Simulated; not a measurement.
# Quasiparticle gap of Ge (P4_32_12)

How far does one-shot GW move the LDA gap of Ge (P4_32_12)?

Program: an electronic-structure code. Level of theory: LDA, then G0W0 on it, plane waves, PAW. Results are calculated unless marked as measured.

**What was measured.**

- Gap 0.59 ± 0.02 eV: fundamental indirect gap from Tauc plot; diffuse reflectance, Kubelka-Munk Tauc analysis; powder (“Properties of the exotic metastable ST12 germanium allotrope”, 2017, pmc:5216117).

- Gap 0.63 ± 0.01 eV: thermal gap from intrinsic conductivity, 250-350 K; four-probe electrical conductivity, Arrhenius fit; bulk crystal (polished polycrystalline bulk sample) (“Properties of the exotic metastable ST12 germanium allotrope”, 2017, pmc:5216117).

- Gap 0.74 ± 0.02 eV: direct optical transition from Tauc plot; diffuse reflectance, Kubelka-Munk Tauc analysis; powder (“Properties of the exotic metastable ST12 germanium allotrope”, 2017, pmc:5216117).

This is not the structure that Ge takes at ambient pressure and room temperature (diamond type); it is a model or a phase of other conditions.

## (1) Starting point

The structure is tetragonal, space group P4_32_12 (No. 96). Conventional cell: a = 5.930 Å, b = 5.930 Å, c = 6.980 Å, α = 90.00°, β = 90.00°, γ = 90.00°. Nearest to Ge lie 4 Ge at 2.44 to 2.55 Å. Ge has 4 Ge at 2.44 to 2.55 Å nearest.

Coordinates:

```cif
data_structure
_symmetry_space_group_name_H-M 'P4_32_12'
_symmetry_Int_Tables_number 96
_cell_length_a 5.9300
_cell_length_b 5.9300
_cell_length_c 6.9800
_cell_angle_alpha 90.000
_cell_angle_beta 90.000
_cell_angle_gamma 90.000
_cell_volume 245.45
loop_
_atom_site_label
_atom_site_type_symbol
_atom_site_symmetry_multiplicity
_atom_site_Wyckoff_symbol
_atom_site_fract_x
_atom_site_fract_y
_atom_site_fract_z
_atom_site_occupancy
Ge1 Ge 4 a 0.07500 0.07500 0.00000 1
Ge2 Ge 8 b 0.16670 0.37500 0.25000 1
```

The start is a cell from the Crystallography Open Database. This is not the form that Ge usually takes at ambient conditions.

The logs state that the PAW files were generated under PBE.

## (2) Relaxation

The structure is relaxed first.

This step: DFT, LDA, plane waves, PAW; PAW set soft_1.

File input.yaml:

```yaml
crystal:
  lattice:
    - [5.93, 0.0, 0.0]
    - [0.0, 5.93, 0.0]
    - [0.0, 0.0, 6.98]
  atoms:
    - { symbol: Ge, position: [0.075, 0.075, 0.0] }
    - { symbol: Ge, position: [0.425, 0.575, 0.75] }
    - { symbol: Ge, position: [0.925, 0.925, 0.5] }
    - { symbol: Ge, position: [0.575, 0.425, 0.25] }
    - { symbol: Ge, position: [0.1667, 0.375, 0.25] }
    - { symbol: Ge, position: [0.125, 0.6667, 0.0] }
    - { symbol: Ge, position: [0.8333, 0.625, 0.75] }
    - { symbol: Ge, position: [0.875, 0.3333, 0.5] }
    - { symbol: Ge, position: [0.6667, 0.125, 0.0] }
    - { symbol: Ge, position: [0.625, 0.8333, 0.25] }
    - { symbol: Ge, position: [0.3333, 0.875, 0.5] }
    - { symbol: Ge, position: [0.375, 0.1667, 0.75] }
kpoints:
  mp_grid: { grid: [4, 4, 4] }
hamiltonian:
  xc: lda
  pseudopotentials: { kind: paw, paw: { folder: soft_1 }, xc_functional: pbe }
scf:
  occupations: { method: fermi_dirac, width: 0.02 }
relax:
  f_tol: 0.02
  max_steps: 60
```

Launch:

```sh
> dft run input.yaml --threads 3 --pin off --max-ram 92160MiB --backend cuda --events-out ev --progress --plain --runs-dir out --devices 1 --max-vram 13GiB
```

Numbers of over 12 decimals in the logs are rounded to 6 here.

What it wrote:

```text
GPUs: using 1 of 1 available (devices: 1).
Engine: dft, x86_64-unknown-linux-gnu
Pseudopotentials: kind: paw
Pseudopotential: Ge, paw, valence charge 14, recommended cutoff 420 eV (normal), soft_1/Ge.paw
Functional definition: SPW92
  exchange = slater_x
  correlation = pw_c
device memory: the entry about to start is reckoned to put 4.8 GiB on a device that reports 68.1 GiB free (of which the cap on the GPU budget leaves the run 13.0 GiB)
GPU FFT provider: cuFFT
GPU libraries: cuBLAS 13.8.2, cuFFT 12.4.0, cuSOLVER 12.3.4
Crystal: 12 atoms, lattice volume = 245.451 Å³
Basis set: ecut = 420 eV, 4783 PW (Γ)
Bands: 101, of which v1, the nominal top of the filled ones, is band 84 counted from 1 (83 counted from 0)
Symmetry: 8 space group operations
Space group: P43212 (ITA 96), of the structure as read, at distance tolerance 6.3e-5 Å
k-points: 18 of 64
Non-local potential: Ge, projectors of the file, l = 0: 2, l = 1: 2, l = 2: 3, l = 3: 1
PAW form: soft (Blöchl's): semilocal exchange-correlation on the pseudo side does not see the compensation charge
PAW frozen core: Ge, regenerated for the run's functional, and the local potential with it (the file was generated under x = pbe(κ = 0.804, μ = 0.219515), c = pbe(β = 0.066725))
PAW one-centre angular grid: Ge, 590 points (default); XC on 64 Gauss nodes
Initial density: superposition of atomic densities (chi_scale 0.1, normalization cell)
Initial wavefunctions: pseudopotential atomic-orbital guess
GPU buffer pool allocated for 76800 grid points (all kernels)
GPU transforms: local potential and band sums: pruned to the plane-wave sphere, on 40×40×48
Functional: x = slater, c = lda
SCF iter   1: F=—  HF=-50587.624850 eV  |F-HF|=—  |Δ(HF+E_count)|=         —  Δρ=3.19e-2  dr2=2.03e0  ethr=3.10e-3  ⟨swp⟩=5.9  Hψ=6276  notcnv=0  defer=3
preconditioner: auto → Resta (q_TF=auto, 2.561 Å⁻¹)  ε∞=2.9  [insulator: Δε(μ)=0.774 eV  Ē_g=22.242 eV  σ=0.020 eV  W_gap=1.00  n_scr=80 (ndim 8)  ℏωp=30.7 eV  f_vac=0.000  D(μ)=0.00/eV (n_scr^D=0)  ε∞_Penn≈2.9]
SCF iter   2: F=—  HF=-50587.296560 eV  |F-HF|=—  |Δ(HF+E_count)|=   3.28e-1  Δρ=1.85e-2  dr2=6.67e-1  ethr=1.21e-3  ⟨swp⟩=2.0  Hψ=2215  notcnv=0  defer=197
SCF iter   3: F=—  HF=-50587.161331 eV  |F-HF|=—  |Δ(HF+E_count)|=   1.35e-1  Δρ=1.41e-3  dr2=3.75e-3  ethr=3.97e-4  ⟨swp⟩=2.1  Hψ=2163  notcnv=0  defer=197
SCF iter   4: F=—  HF=-50587.154446 eV  |F-HF|=—  |Δ(HF+E_count)|=   6.89e-3  Δρ=8.14e-4  dr2=1.22e-3  ethr=2.23e-6  ⟨swp⟩=2.0  Hψ=3294  notcnv=0  defer=197
SCF iter   5: F=—  HF=-50587.154300 eV  |F-HF|=—  |Δ(HF+E_count)|=   1.46e-4  Δρ=1.88e-4  dr2=7.52e-5  ethr=7.26e-7  ⟨swp⟩=2.0  Hψ=3146  notcnv=0  defer=197
SCF iter   6: F=-50587.154326 eV  HF=-50587.154328 eV  |F-HF|=2.06e-6  |Δ(HF+E_count)|=   2.79e-5  Δρ=3.33e-5  dr2=2.31e-6  ethr=5.95e-9  ⟨swp⟩=4.0  Hψ=5356  notcnv=0
SCF 1 converged in 6 iterations: F = -50587.154326 eV  dr2 = 2.31e-6
  greatest PAW one-centre occupation: 0.998 electrons in one spin orbital (limit 2), on the Ge atom at site 7 (counted from 0), in its partial waves of l = 2
relax step   1: F+E_penalty+E_count = -50587.15432618 eV  Δ(F+E_penalty+E_count) = +0.000e0 eV  max|allowed force component| = 6.357e-1 eV/Å  Δτ_max = 0.0000 Å  (6 SCF iters, dr2 threshold 1.00e-5 eV, accepted)
[...]
relax step   2: F+E_penalty+E_count = -50587.34420355 eV  Δ(F+E_penalty+E_count) = -1.899e-1 eV  max|allowed force component| = 6.411e-2 eV/Å  Δτ_max = 0.0966 Å  (5 SCF iters, dr2 threshold 2.53e-5 eV, accepted)
[...]
relax step   3: F+E_penalty+E_count = -50587.34992890 eV  Δ(F+E_penalty+E_count) = -5.725e-3 eV  max|allowed force component| = 9.185e-3 eV/Å  Δτ_max = 0.0211 Å  (5 SCF iters, accepted)
SCF converged after 5 iterations
Free energy (F): -50587.349929 eV
Harris-Foulkes:  -50587.349929 eV  (|F-HF|=7.54e-9)
Internal energy: -50587.349929 eV  (E = F + TS)
E sigma→0 (E₀):  -50587.349929 eV
Fermi energy:    9.265693 eV
--- Per-component energies (eV) ---
  E_band       = -1653.571093
  E_kinetic    = 1118.480667
  E_local      = -25254.030247  (includes V_loc(G=0)·N_el)
  E_nonlocal   = 2641.826004
  E_hartree    = 12076.861833
  E_xc         = -859.649482
  E_vxc        = -790.571110  (∫ρ·V_xc dr)
  E_paw        = -23202.731695  (= ΣΔE_a)
  E_vpaw       = -3523.003517  (= ΣTr[D̂ρ^β])
  E_aug_tail   = 0.000180  (compensation charges beyond the density's cutoff)
  E_ewald      = -17131.007107
  E_core_change = 22.899918  (= ΣΔE_core)
  E_smearing   = -0.000000  (= −TS)
  E_closure    = -0.000000  (closes the sum)
  Σ components = -50587.349929   (vs F -50587.349929, Δ=0.00e0)
--- Forces (eV/Å), atoms counted from 1 ---
  atom   1  Ge     0.00004405     0.00004405    -0.00000000
  atom   2  Ge    -0.00004405     0.00004405     0.00000000
  atom   3  Ge    -0.00004405    -0.00004405     0.00000000
  atom   4  Ge     0.00004405    -0.00004405     0.00000000
  atom   5  Ge     0.00918489    -0.00847636     0.00069133
  atom   6  Ge     0.00847636     0.00918489     0.00069133
  atom   7  Ge    -0.00918489     0.00847636     0.00069133
  atom   8  Ge    -0.00847636    -0.00918489     0.00069133
  atom   9  Ge     0.00918489     0.00847636    -0.00069133
  atom  10  Ge     0.00847636    -0.00918489    -0.00069133
  atom  11  Ge    -0.00918489    -0.00847636    -0.00069133
  atom  12  Ge    -0.00847636     0.00918489    -0.00069133
  max |Σ_I F_I| component: 8.50e-17 eV/Å
--- Relaxed structure (3 steps of the walk, 3 accepted, 0 SCFs on fresh bases) ---
  F+E_penalty+E_count = -50587.34992890 eV   max|allowed force component| = 9.185e-3 eV/Å
  atoms:
    - { symbol: Ge, position: [0.086738, 0.086738, -3.3890883553622093e-19] }
    - { symbol: Ge, position: [0.413262, 0.586738, 0.750000] }
    - { symbol: Ge, position: [0.913262, 0.913262, 0.500000] }
    - { symbol: Ge, position: [0.586738, 0.413262, 0.250000] }
    - { symbol: Ge, position: [0.170106, 0.370696, 0.250490] }
    - { symbol: Ge, position: [0.129304, 0.670106, 0.000489715] }
    - { symbol: Ge, position: [0.829894, 0.629304, 0.750490] }
    - { symbol: Ge, position: [0.870696, 0.329894, 0.500490] }
    - { symbol: Ge, position: [0.670106, 0.129304, -0.000489715] }
    - { symbol: Ge, position: [0.629304, 0.829894, 0.249510] }
    - { symbol: Ge, position: [0.329894, 0.870696, 0.499510] }
    - { symbol: Ge, position: [0.370696, 0.170106, 0.749510] }
```

Wall time 14 s (1 × NVIDIA H100 80GB HBM3 (shared by 6 runs) with 3 threads of AMD EPYC 7R13 (Zen 3), shared host); peak memory 0.95 GiB; 8 s of CPU time.

Relaxation path:

| step | energy less that of the first step (eV) | largest force component (eV/Å) |
| --- | --- | --- |
| 1 | 0.0000 | 0.6357 |
| 2 | -0.1899 | 0.0641 |
| 3 | -0.1956 | 0.0092 |

The run keeps the 8 symmetry operations that it works with, so distortions that break them were not tested.

The atoms that moved most (Å):

| atom | dx | dy | dz | length |
| --- | --- | --- | --- | --- |
| Ge3 | -0.070 | -0.070 | 0.000 | 0.098 |
| Ge1 | 0.070 | 0.070 | 0.000 | 0.098 |
| Ge2 | -0.070 | 0.070 | 0.000 | 0.098 |
| Ge4 | 0.070 | -0.070 | 0.000 | 0.098 |
| Ge7 | -0.020 | 0.026 | 0.003 | 0.033 |
| Ge10 | 0.026 | -0.020 | -0.003 | 0.033 |
| Ge9 | 0.020 | 0.026 | -0.003 | 0.033 |
| Ge6 | 0.026 | 0.020 | 0.003 | 0.033 |

## (3) Bands along the symmetry lines

Levels along a band path and on the mesh show where this functional puts the band edges.

File input.yaml:

```yaml
crystal:
  lattice:
    - [5.93, 0.0, 0.0]
    - [0.0, 5.93, 0.0]
    - [0.0, 0.0, 6.98]
  atoms:
    - { symbol: Ge, position: [0.086737628, 0.086737628, 0.0] }
    - { symbol: Ge, position: [0.413262372, 0.586737628, 0.75] }
    - { symbol: Ge, position: [0.913262372, 0.913262372, 0.5] }
    - { symbol: Ge, position: [0.586737628, 0.413262372, 0.25] }
    - { symbol: Ge, position: [0.170106294, 0.3706958284, 0.2504897146] }
    - { symbol: Ge, position: [0.1293041716, 0.670106294, 0.0004897146] }
    - { symbol: Ge, position: [0.829893706, 0.6293041716, 0.7504897146] }
    - { symbol: Ge, position: [0.8706958284, 0.329893706, 0.5004897146] }
    - { symbol: Ge, position: [0.670106294, 0.1293041716, -0.0004897146] }
    - { symbol: Ge, position: [0.6293041716, 0.829893706, 0.2495102854] }
    - { symbol: Ge, position: [0.329893706, 0.8706958284, 0.4995102854] }
    - { symbol: Ge, position: [0.3706958284, 0.170106294, 0.7495102854] }
kpoints:
  mp_grid: { grid: [4, 4, 4] }
  band_path:
    path:
      - [[0.0, 0.0, 0.0], [0.0, 0.5, 0.0], [0.5, 0.5, 0.0], [0.0, 0.0, 0.0], [0.0, 0.0, 0.5], [0.0, 0.5, 0.5], [0.5, 0.5, 0.5], [0.0, 0.0, 0.5]]
      - [[0.0, 0.5, 0.0], [0.0, 0.5, 0.5]]
      - [[0.5, 0.5, 0.0], [0.5, 0.5, 0.5]]
    npoints: 10
hamiltonian:
  xc: lda
  pseudopotentials: { kind: paw, paw: { folder: soft_1 }, xc_functional: pbe }
scf:
  occupations: { method: fermi_dirac, width: 0.02 }
  n_extra_bands: 8
output:
  eigenvalues: true
  forces: true
  stress: true
  write_density: true
  write_potential: true
  elf: true
  volumetric_format: npy
```

What it wrote:

```text
[...]
GPUs: using 1 of 1 available (devices: 1).
[...]
GPU FFT provider: cuFFT
GPU libraries: cuBLAS 13.8.2, cuFFT 12.4.0, cuSOLVER 12.3.4
Crystal: 12 atoms, lattice volume = 245.451 Å³
Basis set: ecut = 420 eV, 4783 PW (Γ)
Bands: 92, of which v1, the nominal top of the filled ones, is band 84 counted from 1 (83 counted from 0)
Symmetry: 8 space group operations
[...]
k-points: 18 of 64
[...]
GPU buffer pool allocated for 76800 grid points (all kernels)
[...]
SCF iter   1: F=—  HF=-50587.826919 eV  |F-HF|=—  |Δ(HF+E_count)|=         —  Δρ=3.18e-2  dr2=2.07e0  ethr=3.10e-3  ⟨swp⟩=5.9  Hψ=6047  notcnv=0
[...]
SCF iter   8: F=-50587.349929 eV  HF=-50587.349929 eV  |F-HF|=4.50e-9  |Δ(HF+E_count)|=   5.67e-7  Δρ=3.93e-6  dr2=2.49e-8  ethr=5.95e-11  ⟨swp⟩=12.9  Hψ=14977  notcnv=0
SCF 1 converged in 8 iterations: F = -50587.349929 eV  dr2 = 2.49e-8
[...]
NSCF: frozen V_eff on 93 k-points
SCF converged after 8 iterations
Free energy (F): -50587.349929 eV
[...]
Internal energy: -50587.349929 eV  (E = F + TS)
E sigma→0 (E₀):  -50587.349929 eV
Fermi energy:    9.265671 eV
[...]
--- Forces (eV/Å), atoms counted from 1 ---
  atom   1  Ge     0.00004147     0.00004147     0.00000000
  atom   2  Ge    -0.00004147     0.00004147     0.00000000
  atom   3  Ge    -0.00004147    -0.00004147    -0.00000000
  atom   4  Ge     0.00004147    -0.00004147    -0.00000000
  atom   5  Ge     0.00919119    -0.00847334     0.00068265
  atom   6  Ge     0.00847334     0.00919119     0.00068265
  atom   7  Ge    -0.00919119     0.00847334     0.00068265
  atom   8  Ge    -0.00847334    -0.00919119     0.00068265
  atom   9  Ge     0.00919119     0.00847334    -0.00068265
  atom  10  Ge     0.00847334    -0.00919119    -0.00068265
  atom  11  Ge    -0.00919119    -0.00847334    -0.00068265
  atom  12  Ge    -0.00847334     0.00919119    -0.00068265
  max |Σ_I F_I| component: 8.50e-17 eV/Å
--- Stress (GPa, compression-positive) ---
       -1.940839       0.000000       0.000000
        0.000000      -1.940839      -0.000000
        0.000000      -0.000000      -1.046752
  P = ⅓ Tr σ = -1.6428 GPa (-16.428 kbar)
--- Band table (eV; the first three rows and the last of 18) ---
  k-point 0: bands = [... 80 lower, 7.8978, 7.9531, 7.9531, 8.7398, 10.3711, 10.5831, 10.5831, 11.4925, ... 4 higher]
  k-point 1: bands = [... 80 lower, 7.5164, 7.8931, 8.0132, 8.0651, 10.8370, 10.9606, 11.0973, 11.3681, ... 4 higher]
  k-point 2: bands = [... 80 lower, 7.7660, 7.7660, 8.1824, 8.1824, 9.7681, 9.7681, 10.5282, 10.5282, ... 4 higher]
  k-point 17: bands = [... 80 lower, 7.8944, 7.8944, 7.8944, 7.8944, 10.1576, 10.1576, 10.1576, 10.1576, ... 4 higher]
```

It took 13 s on 1 × NVIDIA H100 80GB HBM3 (shared by 6 runs) with 3 threads; peak memory 1.1 GiB; 11 s of CPU time.

This step gave:

| Item | Value |
| --- | --- |
| pressure | -1.643 GPa |
| filled bands | 84 |
| gap | 0.4007 eV |
| valence top at | k = (0.350, 0.350, 0.000) |
| conduction bottom at | k = (0.350, 0.350, 0.000) |
| least direct gap | 0.4007 eV |

Over mesh and path the gap is 0.401 eV, direct, at k = (0.350, 0.350, 0.000). On the 4×4×4 mesh alone the same run gives 0.850 eV, so that mesh misses an edge of LDA: 0.850 − 0.401 = +0.449 eV.

The electronic bands at the labelled points (eV, zero at the top of the highest nominally filled band):

| point | band 81 | band 82 | band 83 | band 84 | band 85 | band 86 | band 87 | band 88 |
| --- | --- | --- | --- | --- | --- | --- | --- | --- |
| Γ | -1.02 | -0.97 | -0.97 | -0.18 | 1.45 | 1.66 | 1.66 | 2.57 |
| halfway | -1.57 | -1.23 | -0.78 | -0.29 | 1.48 | 2.17 | 2.48 | 2.73 |
| X | -0.58 | -0.58 | -0.10 | -0.10 | 1.22 | 1.22 | 2.19 | 2.19 |
| halfway | -0.54 | -0.54 | -0.20 | -0.20 | 1.06 | 1.06 | 1.46 | 1.46 |
| M | -0.38 | -0.38 | -0.08 | -0.08 | 1.13 | 1.13 | 1.55 | 1.55 |
| halfway | -0.98 | -0.60 | -0.59 | -0.11 | 1.02 | 1.72 | 1.96 | 2.10 |
| Γ | -1.02 | -0.97 | -0.97 | -0.18 | 1.45 | 1.66 | 1.66 | 2.57 |
| halfway | -1.40 | -1.03 | -0.91 | -0.85 | 1.92 | 2.04 | 2.18 | 2.45 |
| Z | -1.15 | -1.15 | -0.74 | -0.74 | 0.85 | 0.85 | 1.61 | 1.61 |
| halfway | -1.19 | -1.19 | -0.52 | -0.52 | 1.20 | 1.20 | 1.81 | 1.81 |
| R | -0.80 | -0.80 | -0.55 | -0.55 | 0.77 | 0.77 | 1.31 | 1.31 |
| halfway | -1.20 | -1.20 | -0.74 | -0.74 | 1.23 | 1.23 | 1.93 | 1.93 |
| A | -1.03 | -1.03 | -1.03 | -1.03 | 1.24 | 1.24 | 1.24 | 1.24 |
| halfway | -1.25 | -1.25 | -0.60 | -0.60 | 1.80 | 1.80 | 2.31 | 2.31 |
| Z | -1.15 | -1.15 | -0.74 | -0.74 | 0.85 | 0.85 | 1.61 | 1.61 |
| jump to X | -0.58 | -0.58 | -0.10 | -0.10 | 1.22 | 1.22 | 2.19 | 2.19 |
| halfway | -1.21 | -1.21 | -0.42 | -0.42 | 1.42 | 1.42 | 1.73 | 1.73 |
| R | -0.80 | -0.80 | -0.55 | -0.55 | 0.77 | 0.77 | 1.31 | 1.31 |
| jump to M | -0.38 | -0.38 | -0.08 | -0.08 | 1.13 | 1.13 | 1.55 | 1.55 |
| halfway | -1.05 | -1.05 | -0.65 | -0.65 | 1.43 | 1.43 | 1.55 | 1.55 |
| A | -1.03 | -1.03 | -1.03 | -1.03 | 1.24 | 1.24 | 1.24 | 1.24 |

Valence density in the ab plane at fractional z = 0.000, with atoms of Ge within 0.2 Å of it. It is the smooth field of the valence electrons, not physical close to the nuclei.

Ten steps, logarithmic in the rise over the least value, from '_' (0 e/Å³) to '@' (37 e/Å³), each cell a mean:
```
..::::..____________....______..
........________________________
........________________________
..==++--..______________________
--%%@@**::____________________..
--%%@@**::____________________..
..==++--..______________________
__......________________________
________________________________
________________________________
________________________________
__....____________..::::..______
::----..________..--****--......
++%%**--..______..++@@@@++....::
##@@%%--..______..==%%%%==....::
==##++::__________..----........
```
Columns run along a (5.9 Å), rows up along b (5.9 Å). Atoms in or near the plane, at fractional coordinates: Ge at (0.09, 0.09), Ge at (0.13, 0.67), Ge at (0.67, 0.13).

Electrostatic potential energy in the ab plane at fractional z = 0.000, with atoms of Ge within 0.2 Å of it. With pseudopotentials it is smooth inside the atoms' cores, unlike the true potential.

Values in eV, 16 rows by 16 columns, each cell a mean:
```
 -5 -10  -7   2   9  12  12  12  10   7   3   3   7  10  10   6
  7   4   5   8  10  12  13  13  12  11  10  10  11  12  12  10
  5  -2  -4   1   7  11  13  13  13  12  12  12  12  12  12  10
 -6 -13 -13 -12  -1   9  12  13  13  13  13  13  12  12  11   7
-13 -10  -9 -12  -8   7  11  13  13  13  13  13  13  12  10   3
-13 -10  -8 -12  -8   7  11  12  13  13  13  13  13  12  10   3
 -7 -13 -13 -12  -1   9  12  12  13  13  13  13  13  12  11   7
  6  -2  -4   1   7  11  12  12  13  13  13  13  13  13  12  10
 11   9   9  10  11  12  12  12  12  12  12  13  13  13  13  12
 12  11  11  11  12  12  12  12  12  12  11  11  12  13  13  12
 11  10  10  11  12  12  12  12  11   9   7   7   9  11  12  12
  5   2   4   8  11  12  12  11   7  -1  -8  -8  -1   7  10   9
 -9 -12 -11  -1   8  11  11  10   1 -12 -12 -12 -12   1   8   2
-13 -10 -12 -11   4  10  11   9  -4 -13  -8  -9 -13  -4   5  -7
-11  -8 -10 -12   2  10  11   9  -2 -13 -10 -10 -13  -2   4 -10
-14 -11 -13  -9   5  11  12  11   6  -7 -13 -13  -6   5   7  -5
```
Columns run along a (5.9 Å; values clipped at the 3rd and 97th percentile), rows up along b (5.9 Å). Atoms in or near the plane, at fractional coordinates: Ge at (0.09, 0.09), Ge at (0.13, 0.67), Ge at (0.67, 0.13).

(Continued in part 2 of 3.)

[Paths, hosts, dates, memory and timing lines, banners, echoed tables and standing remarks are left out of the program output.]

[Logs are printed without paths, hosts, clocks, repeated set-up lines and the standing remarks that a program may print on its own settings, such as how far it seeks lower states.]

[Runs of the session that timed out or met a known fault of the program may be left out.]

[Cells called generated may have been cut or substituted from an entry of the Crystallography Open Database or the Materials Project.]

[Hosts, paths, dates, database ids (printed as entryN), source tags and the programs' standing remarks are cut or masked in the printed files.]

[Where an RPA ε∞ is given, it is that of the G0W0 mesh and is not shown converged in it. Names of k-points follow the symmetry that the program found, which can be lower than the space group named. Band edges on a path are those of the sampled points; other points can move an edge, and change direct to indirect where valleys lie close.]

[Hybrid gaps are those of their k-mesh and are not shown converged in it.]
